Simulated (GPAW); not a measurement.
**MgTe (Fm-3m): G0W0 on several meshes in GPAW**

Wanted: mesh dependence and cost of G0W0 for MgTe (Fm-3m).

Calculated with GPAW 26.7.0; LDA and many-body steps on it, plane waves.

## Step 1: Starting point

Symmetry: Fm-3m, No. 225, cubic system. Conventional cell: a = 5.945 Å, b = 5.945 Å, c = 5.945 Å, α = 90.00°, β = 90.00°, γ = 90.00°. Nearest to Mg lie 6 Te at 2.97 Å. Nearest to Te lie 6 Mg at 2.97 Å. Farther neighbours and most contacts between anions are not listed.

Coordinates:

```cif
data_structure
_symmetry_space_group_name_H-M 'P 1'
_symmetry_Int_Tables_number 1
_cell_length_a 4.2036
_cell_length_b 4.2036
_cell_length_c 4.2036
_cell_angle_alpha 60.000
_cell_angle_beta 60.000
_cell_angle_gamma 60.000
_cell_volume 52.52
loop_
_atom_site_label
_atom_site_type_symbol
_atom_site_fract_x
_atom_site_fract_y
_atom_site_fract_z
_atom_site_occupancy
Mg1 Mg 0.00000 0.00000 0.00000 1
Te2 Te 0.50000 0.50000 0.50000 1
```

The cell and positions are those that the Materials Project relaxed with its own functionals (PBE, PBE+U or r2SCAN), kept fixed. This is not the form that MgTe usually takes at ambient conditions. Spin-orbit coupling is left out unless a step names it.

## Step 2: Empty states on the mesh, 4×4×4 mesh, 481 bands

This step: GPAW 26.7.0; DFT, LDA, plane waves, PAW.

The sums over transitions need many empty states on a uniform mesh; this step solves for them.

Input file run.py:

```python
import json
import numpy as np
from gpaw.mpi import world
from gpaw import GPAW

calc = GPAW('gs.gpw').fixed_density(kpts={'size': (4, 4, 4), 'gamma': True},
    parallel={'domain': 1, 'band': 1},
    txt='nscf.txt')
calc.diagonalize_full_hamiltonian(nbands=481)
calc.write('full.gpw', mode='all')
res = {}
kpts = calc.get_ibz_k_points()
res['kpts'] = kpts
res['eigenvalues'] = [calc.get_eigenvalues(kpt=k) for k in range(len(kpts))]
res['n_electrons'] = calc.get_number_of_electrons()

if world.rank == 0:
    with open('result.json', 'w') as f:
        json.dump(res, f, default=lambda x: x.tolist())
```

Run with:

```sh
mpirun -n 4 gpaw python run.py
```

Numbers of over 12 decimals in the logs are rounded to 6 here.

Output:

```text
Diagonalizing LCAO Hamiltonian
Converting LCAO to pw mode
convergence criteria:
- Maximum integral of absolute [eigenst]ate change: 4e-08 eV^2 / valence electron
maximum number of iterations: 100

SCF iterations
|iter     |     time |      energy | eigst |  dens |
|iter:   1|  |             | +0.69 |       |
|iter:   2|  |             | +0.22 |       |
|iter:   3|  |             | -0.93 |       |
[...]
|iter:   7|  |             | -5.46 |       |
|iter:   8|  |             | -6.75 |       |
|iter:   9|  |             | -7.46c|       |
SCF steps: 9
  __  _  _
 | _ |_)|_||  |
 |__||  | ||/\| - 26.7.0

Input parameters:
  mode=PW(ecut=450.000000),
  convergence={'density': 1e-06, 'bands': -3},
  gpts=array([21, 21, 21]),
  kpts=MonkhorstPack(size=(4, 4, 4), gamma=True),
  maxiter=100,
  nbands=15,
  occupations=Occupations(name='fermi-dirac', width=0.001, fixmagmom=False),
  parallel={'domain': 1, 'band': 1},
  xc=XC(name='LDA')
Matrix size: 1139x1139
# Writing to full.gpw (mode='all')
  [... matrices ...]

timing:  # [seconds]
  Total: 4.987  # ━━━━━━━━━━━━━━━━━━━━━━━━━━━━━━━━━━━━━━━━━━━━━━━━━━━━━━━━━━━
```

It took 9.1 s on 4 MPI ranks of Arm Neoverse V1, shared host; peak memory 1.1 GiB.

Numbers from this step:

* gap: 0.3595 eV
* k of the valence top: 0, 0, 0
* k of the conduction bottom: 0.5, 0.5, 0
* least direct gap: 2.022 eV
* k points computed: 8
* lowest point of the top converged band, above the valence top: 234.9908 eV

On this mesh the gap is 0.360 eV.

## Step 3: 4×4×4

G0W0 replaces the xc potential by the self-energy, built once from these orbitals. Only a window of levels is corrected, while the sums run over the empty bands that the input names.

This step: G0W0 on LDA, plane waves, PAW.

Input file run.py:

```python
import json
import numpy as np
from gpaw.mpi import world
from gpaw.response.g0w0 import G0W0

gw = G0W0('full.gpw',
    filename='gw',
    kpts=[0, 5],
    bands=(6, 10),
    ecut=75,
    nbands=77,
    integrate_gamma='WS',
    ppa=True)
gw.calculate()
res = {mode: {k: v for k, v in r.items() if k != 'sigma_eskwn'}
       for mode, r in gw.all_results.items()}

if world.rank == 0:
    with open('result.json', 'w') as f:
        json.dump(res, f, default=lambda x: x.tolist())
```

Run with:

```sh
mpirun -n 4 gpaw python run.py
```

Output:

```text
Using integrator: PointIntegrator
FrequencyGridDescriptor(from 0.000+0.000j to 0.000+27.211j eV, 2 points)
Nonperiodic BCs:  [False False False]
Using integrator: PointIntegrator
FrequencyGridDescriptor(from 0.000+0.000j to 0.000+27.211j eV, 2 points)
Nonperiodic BCs:  [False False False]
  ___  _ _ _
 |   || | | |
 | | || | | |
 |__ ||_____|
 |___|

BZ k-points: Symmetries present (total): 48

  [... matrices ...]
64 k-points: 4 x 4 x 4 Monkhorst-Pack grid + [1/8,1/8,1/8]
8 k-points in the irreducible part of the Brillouin zone
       k-points in crystal coordinates                weights
   0:     0.00000000    0.00000000    0.00000000          1/64
   1:     0.25000000    0.25000000    0.00000000          6/64
   2:     0.25000000    0.25000000    0.25000000          8/64
   3:     0.50000000    0.25000000   -0.25000000          6/64
   4:     0.50000000    0.25000000    0.25000000         12/64
   5:     0.50000000    0.50000000    0.00000000          3/64
   6:     0.50000000    0.50000000    0.25000000         24/64
   7:     0.50000000    0.50000000    0.50000000          4/64

Distributing spins, k-points and bands (1 x 2 x 4) over 4 processes
Number of blocks: 1

Quasi particle states:
k-points (IBZ indices): [0, 5]
Band range: (6, 10)
  [... matrices ...]
Computational parameters:
Plane wave cut-off: 75 eV
Number of bands: 77
Coulomb cutoff: None
Broadening: 0.1 eV

fxc modes: GW
Kernel: RPA
Using Godby-Needs plasmon-pole approximation:
  Fitting energy: i*E0, E0 = 1.000 Hartree
Summing all q:

Calculating screened Coulomb potential
No Coulomb truncation
FrequencyGridDescriptor(from 0.000+0.000j to 0.000+27.211j eV, 2 points)
Removing empty qpoint cache files...

Calculating chi0 body with:
    Ground state adapter containing:
    Number of spins: 1
    Number of kpoints: 64
    Number of irreducible kpoints: 8
    Number of completely occupied states: 8
    Number of partially occupied states: 8
    Occupied states memory: 1.130493 M / cpu

    Linear response parametrization:
    q_c: [0.0, 0.0, 0.0]
    Number of frequency points: 2
    Planewave cutoff: 75.0
    Number of bands: 77
    Number of planewaves: 65
    Broadening (eta): 1e-06
    comm.size: 4
    kncomm.size: 4
    blockcomm.size: 1

    Memory estimate of potentially large arrays:
        chi0_wGG: 0.128937 M / cpu
Integrating chi0 body.

Symmetries of q_c:
    Direct symmetries (Uq -> q): 48
    Indirect symmetries (TUq -> q): 0
In total 48 allowed symmetries.

  [... matrices ...]
8 groups of equivalent kpoints. 87.5% reduction.

Integral kind: response function
Integrating chi0 head and wings.

Symmetries of q_c:
    Direct symmetries (Uq -> q): 48
    Indirect symmetries (TUq -> q): 0
In total 48 allowed symmetries.

  [... matrices ...]
8 groups of equivalent kpoints. 87.5% reduction.

Integral kind: response function wings

Calculating chi0 body with:
    Ground state adapter containing:
    Number of spins: 1
    Number of kpoints: 64
    Number of irreducible kpoints: 8
    Number of completely occupied states: 8
    Number of partially occupied states: 8
    Occupied states memory: 1.130493 M / cpu

    Linear response parametrization:
[... the further q-points ...]

Results:
f:      Occupation numbers
eps:     KS-eigenvalues [eV]
vxc:     KS vxc [eV]
exx:     Exact exchange [eV]
sigma:   Self-energies [eV]
dsigma:  Self-energy derivatives
Z:       Renormalization factors
qp:      QP-energies [eV]

k-point 0 (0): (0.000, 0.000, 0.000)                GW
band       f     eps     vxc     exx   sigma  dsigma       Z      qp
                                                                   GW
   6   1.000   4.553 -14.306 -15.961   1.418  -0.272   0.786   4.366
   7   1.000   4.553 -14.306 -15.961   1.418  -0.272   0.786   4.366
   8   0.000   6.574 -13.272  -8.621  -3.562  -0.248   0.801   7.447
   9   0.000  10.614  -9.320  -4.623  -4.252  -0.265   0.790  10.965

k-point 1 (5): (0.500, 0.500, 0.000)                GW
band       f     eps     vxc     exx   sigma  dsigma       Z      qp
                                                                   GW
   6   1.000   2.744 -12.778 -15.104   1.834  -0.291   0.774   2.364
   7   1.000   2.744 -12.778 -15.104   1.834  -0.291   0.774   2.364
   8   0.000   4.912 -10.720  -6.993  -3.149  -0.256   0.796   5.372
   9   0.000   7.660  -8.495  -4.418  -3.784  -0.245   0.803   7.896
```

Elapsed: 17 s, on 4 MPI ranks; peak memory 1.1 GiB; 66 s of CPU time.

This step gave:

```
G0W0 gap on the points computed              : 1.006 eV
least direct G0W0 gap on the computed points : 3.009 eV
Z at the valence top                         : 0.7864
Z at the conduction bottom                   : 0.7960
starting gap on the mesh                     : 0.3595 eV
k of the valence top                         : 0, 0, 0
k of the conduction bottom                   : 0.5, 0.5, 0
```

The gap on the mesh goes from 0.36 eV to 1.01 eV, a correction of +0.65 eV.

## Step 4: Empty states on the mesh, 6×6×6 mesh, 87 bands

This step: DFT, LDA, plane waves, PAW.

Input file run.py:

```python
import json
import numpy as np
from gpaw.mpi import world
from gpaw import GPAW

calc = GPAW('gs.gpw').fixed_density(kpts={'size': (6, 6, 6), 'gamma': True},
    parallel={'domain': 1, 'band': 1},
    txt='nscf.txt')
calc.diagonalize_full_hamiltonian(nbands=87)
calc.write('full.gpw', mode='all')
res = {}
kpts = calc.get_ibz_k_points()
res['kpts'] = kpts
res['eigenvalues'] = [calc.get_eigenvalues(kpt=k) for k in range(len(kpts))]
res['n_electrons'] = calc.get_number_of_electrons()

if world.rank == 0:
    with open('result.json', 'w') as f:
        json.dump(res, f, default=lambda x: x.tolist())
```

Run with:

```sh
mpirun -n 4 gpaw python run.py
```

Output:

```text
Diagonalizing LCAO Hamiltonian
Converting LCAO to pw mode
convergence criteria:
- Maximum integral of absolute [eigenst]ate change: 4e-08 eV^2 / valence electron
maximum number of iterations: 100

SCF iterations
|iter     |     time |      energy | eigst |  dens |
|iter:   1|  |             | +0.70 |       |
|iter:   2|  |             | +0.16 |       |
|iter:   3|  |             | -1.10 |       |
[...]
|iter:   7|  |             | -5.95 |       |
|iter:   8|  |             | -7.21 |       |
|iter:   9|  |             | -7.87c|       |
SCF steps: 9
  __  _  _
 | _ |_)|_||  |
 |__||  | ||/\| - 26.7.0

Input parameters:
  mode=PW(ecut=450.000000),
  convergence={'density': 1e-06, 'bands': -3},
  gpts=array([21, 21, 21]),
  kpts=MonkhorstPack(size=(6, 6, 6), gamma=True),
  maxiter=100,
  nbands=15,
  occupations=Occupations(name='fermi-dirac', width=0.001, fixmagmom=False),
  parallel={'domain': 1, 'band': 1},
  xc=XC(name='LDA')
Matrix size: 1154x1154
# Writing to full.gpw (mode='all')
  [... matrices ...]

timing:  # [seconds]
  Total: 8.613  # ━━━━━━━━━━━━━━━━━━━━━━━━━━━━━━━━━━━━━━━━━━━━━━━━━━━━━━━━━━━
```

Run time: 14 s. Hardware: 4 MPI ranks; peak memory 1.1 GiB; 54 s of CPU time.

This step gave:

```yaml
gap: 0.3595 eV
k_of_the_valence_top: 0, 0, 0
k_of_the_conduction_bottom: 0.5, 0.5, 0
least_direct_gap: 2.022 eV
k_points_computed: 16
lowest_point_of_the_top_converged_band_above_the_valence_top: 65.5471 eV
```

On this mesh the gap is 0.360 eV.

## Step 5: 6×6×6

This step: G0W0 on LDA, plane waves, PAW.

Input file run.py:

```python
import json
import numpy as np
from gpaw.mpi import world
from gpaw.response.g0w0 import G0W0

gw = G0W0('full.gpw',
    filename='gw',
    kpts=[0, 12],
    bands=(6, 10),
    ecut=75,
    nbands=77,
    integrate_gamma='WS',
    ppa=True)
gw.calculate()
res = {mode: {k: v for k, v in r.items() if k != 'sigma_eskwn'}
       for mode, r in gw.all_results.items()}

if world.rank == 0:
    with open('result.json', 'w') as f:
        json.dump(res, f, default=lambda x: x.tolist())
```

Run with:

```sh
mpirun -n 4 gpaw python run.py
```

Output:

```text
Using integrator: PointIntegrator
FrequencyGridDescriptor(from 0.000+0.000j to 0.000+27.211j eV, 2 points)
Nonperiodic BCs:  [False False False]
Using integrator: PointIntegrator
FrequencyGridDescriptor(from 0.000+0.000j to 0.000+27.211j eV, 2 points)
Nonperiodic BCs:  [False False False]
  ___  _ _ _
 |   || | | |
 | | || | | |
 |__ ||_____|
 |___|

BZ k-points: Symmetries present (total): 48

  [... matrices ...]
216 k-points: 6 x 6 x 6 Monkhorst-Pack grid + [1/12,1/12,1/12]
16 k-points in the irreducible part of the Brillouin zone
       k-points in crystal coordinates                weights
   0:     0.00000000    0.00000000    0.00000000          1/216
   1:     0.16666667    0.16666667    0.00000000          6/216
   2:     0.16666667    0.16666667    0.16666667          8/216
[...]
9:     0.50000000    0.33333333   -0.16666667         12/216
          ...
  15:     0.50000000    0.50000000    0.50000000          4/216

Distributing spins, k-points and bands (1 x 2 x 4) over 4 processes
Number of blocks: 1

Quasi particle states:
k-points (IBZ indices): [0, 12]
Band range: (6, 10)
  [... matrices ...]
Computational parameters:
Plane wave cut-off: 75 eV
Number of bands: 77
Coulomb cutoff: None
Broadening: 0.1 eV

fxc modes: GW
Kernel: RPA
Using Godby-Needs plasmon-pole approximation:
  Fitting energy: i*E0, E0 = 1.000 Hartree
Summing all q:

Calculating screened Coulomb potential
No Coulomb truncation
FrequencyGridDescriptor(from 0.000+0.000j to 0.000+27.211j eV, 2 points)
Removing empty qpoint cache files...

Calculating chi0 body with:
    Ground state adapter containing:
    Number of spins: 1
    Number of kpoints: 216
    Number of irreducible kpoints: 16
    Number of completely occupied states: 8
[...]
q_c: [1.3877787807814457e-17, 1.3877787807814457e-17, 1.3877787807814457e-17]
    Number of frequency points: 2
    Planewave cutoff: 75.0
    Number of bands: 77
    Number of planewaves: 65
    Broadening (eta): 1e-06
    comm.size: 4
    kncomm.size: 4
    blockcomm.size: 1

    Memory estimate of potentially large arrays:
        chi0_wGG: 0.128937 M / cpu
Integrating chi0 body.

Symmetries of q_c:
    Direct symmetries (Uq -> q): 48
    Indirect symmetries (TUq -> q): 0
In total 48 allowed symmetries.

  [... matrices ...]
16 groups of equivalent kpoints. 92.592593% reduction.

Integral kind: response function
Integrating chi0 head and wings.

Symmetries of q_c:
    Direct symmetries (Uq -> q): 48
    Indirect symmetries (TUq -> q): 0
In total 48 allowed symmetries.

  [... matrices ...]
16 groups of equivalent kpoints. 92.592593% reduction.

Integral kind: response function wings

Calculating chi0 body with:
    Ground state adapter containing:
    Number of spins: 1
    Number of kpoints: 216
    Number of irreducible kpoints: 16
    Number of completely occupied states: 8
    Number of partially occupied states: 8
[... the further q-points ...]

Results:
f:      Occupation numbers
eps:     KS-eigenvalues [eV]
vxc:     KS vxc [eV]
exx:     Exact exchange [eV]
sigma:   Self-energies [eV]
dsigma:  Self-energy derivatives
Z:       Renormalization factors
qp:      QP-energies [eV]

k-point 0 (0): (0.000, 0.000, 0.000)                GW
band       f     eps     vxc     exx   sigma  dsigma       Z      qp
                                                                   GW
   6   1.000   4.553 -14.306 -15.801   1.290  -0.274   0.785   4.392
   7   1.000   4.553 -14.306 -15.801   1.290  -0.274   0.785   4.392
   8   0.000   6.574 -13.272  -8.839  -3.369  -0.248   0.801   7.427
[...]
k-point 1 (12): (0.500, 0.500, 0.000)                GW
band       f     eps     vxc     exx   sigma  dsigma       Z      qp
                                                                   GW
[...]
8   0.000   4.912 -10.720  -7.159  -3.007  -0.257   0.795   5.352
   9   0.000   7.660  -8.495  -4.499  -3.716  -0.246   0.802   7.885
```

Run time: 68 s. Hardware: 4 MPI ranks; peak memory 1.2 GiB.

Numbers from this step:

| Quantity | Value |
| --- | --- |
| G0W0 gap on the points computed | 0.9600 eV |
| least direct G0W0 gap on the computed points | 2.971 eV |
| Z at the valence top | 0.7849 |
| Z at the conduction bottom | 0.7953 |
| starting gap on the mesh | 0.3595 eV |
| k of the valence top | 0, 0, 0 |
| k of the conduction bottom | 0.5, 0.5, 0 |

Against G0W0 in GPAW (4×4×4 mesh, 77 bands, screening to 75 eV, Godby-Needs plasmon pole), the gap moves by −0.046 eV.

## Step 6: The runs together

Times are wall times on 4 MPI ranks of Arm Neoverse V1, shared host, good to a factor of about two.

```
  run   mesh  bands  screening cutoff (eV)  DFT gap (eV)  gap on the mesh (eV)  direct (eV)  time
4×4×4  4×4×4     77                     75         0.360                 1.006        3.009  17 s
6×6×6  6×6×6     77                     75         0.360                 0.960        2.971  68 s
```

## Step 7: Summary of results

| Quantity | Value |
| --- | --- |
| 4×4×4 | 1.006 eV |
| 6×6×6 | 0.960 eV |
| known limits | not at the basis limit; no spin-orbit coupling; coarse k mesh |

What this shows: 6×6×6: −0.046 eV against 4×4×4. Bands and cutoff are finite, so the gap is not at the basis limit. The miss can reach some tenths of an eV and take either sign; the mesh is an error of its own. These stock PAW sets were not made for GW; the filled d or f shell of Te lies in the frozen core, which bears on start and correction. In the G0W0 runs levels were corrected at 2 k points alone, so a gap called «on the mesh» is the least over those, and an edge elsewhere would be missed. The 4×4×4 mesh is coarse for this cell, which bears on the long-range parts of exchange and screening. The many-body steps are scalar-relativistic: spin-orbit coupling is not in them.

[Paths, hosts, dates, memory and timing lines, banners, echoed tables and standing remarks are left out of the program output.]

[Logs are printed without paths, hosts, clocks, repeated set-up lines and the standing remarks that a program may print on its own settings, such as how far it seeks lower states.]

[Runs of the session that timed out or met a known fault of the program may be left out.]

[Hosts, paths, dates, database ids (printed as entryN), source tags and the programs' standing remarks are cut or masked in the printed files.]
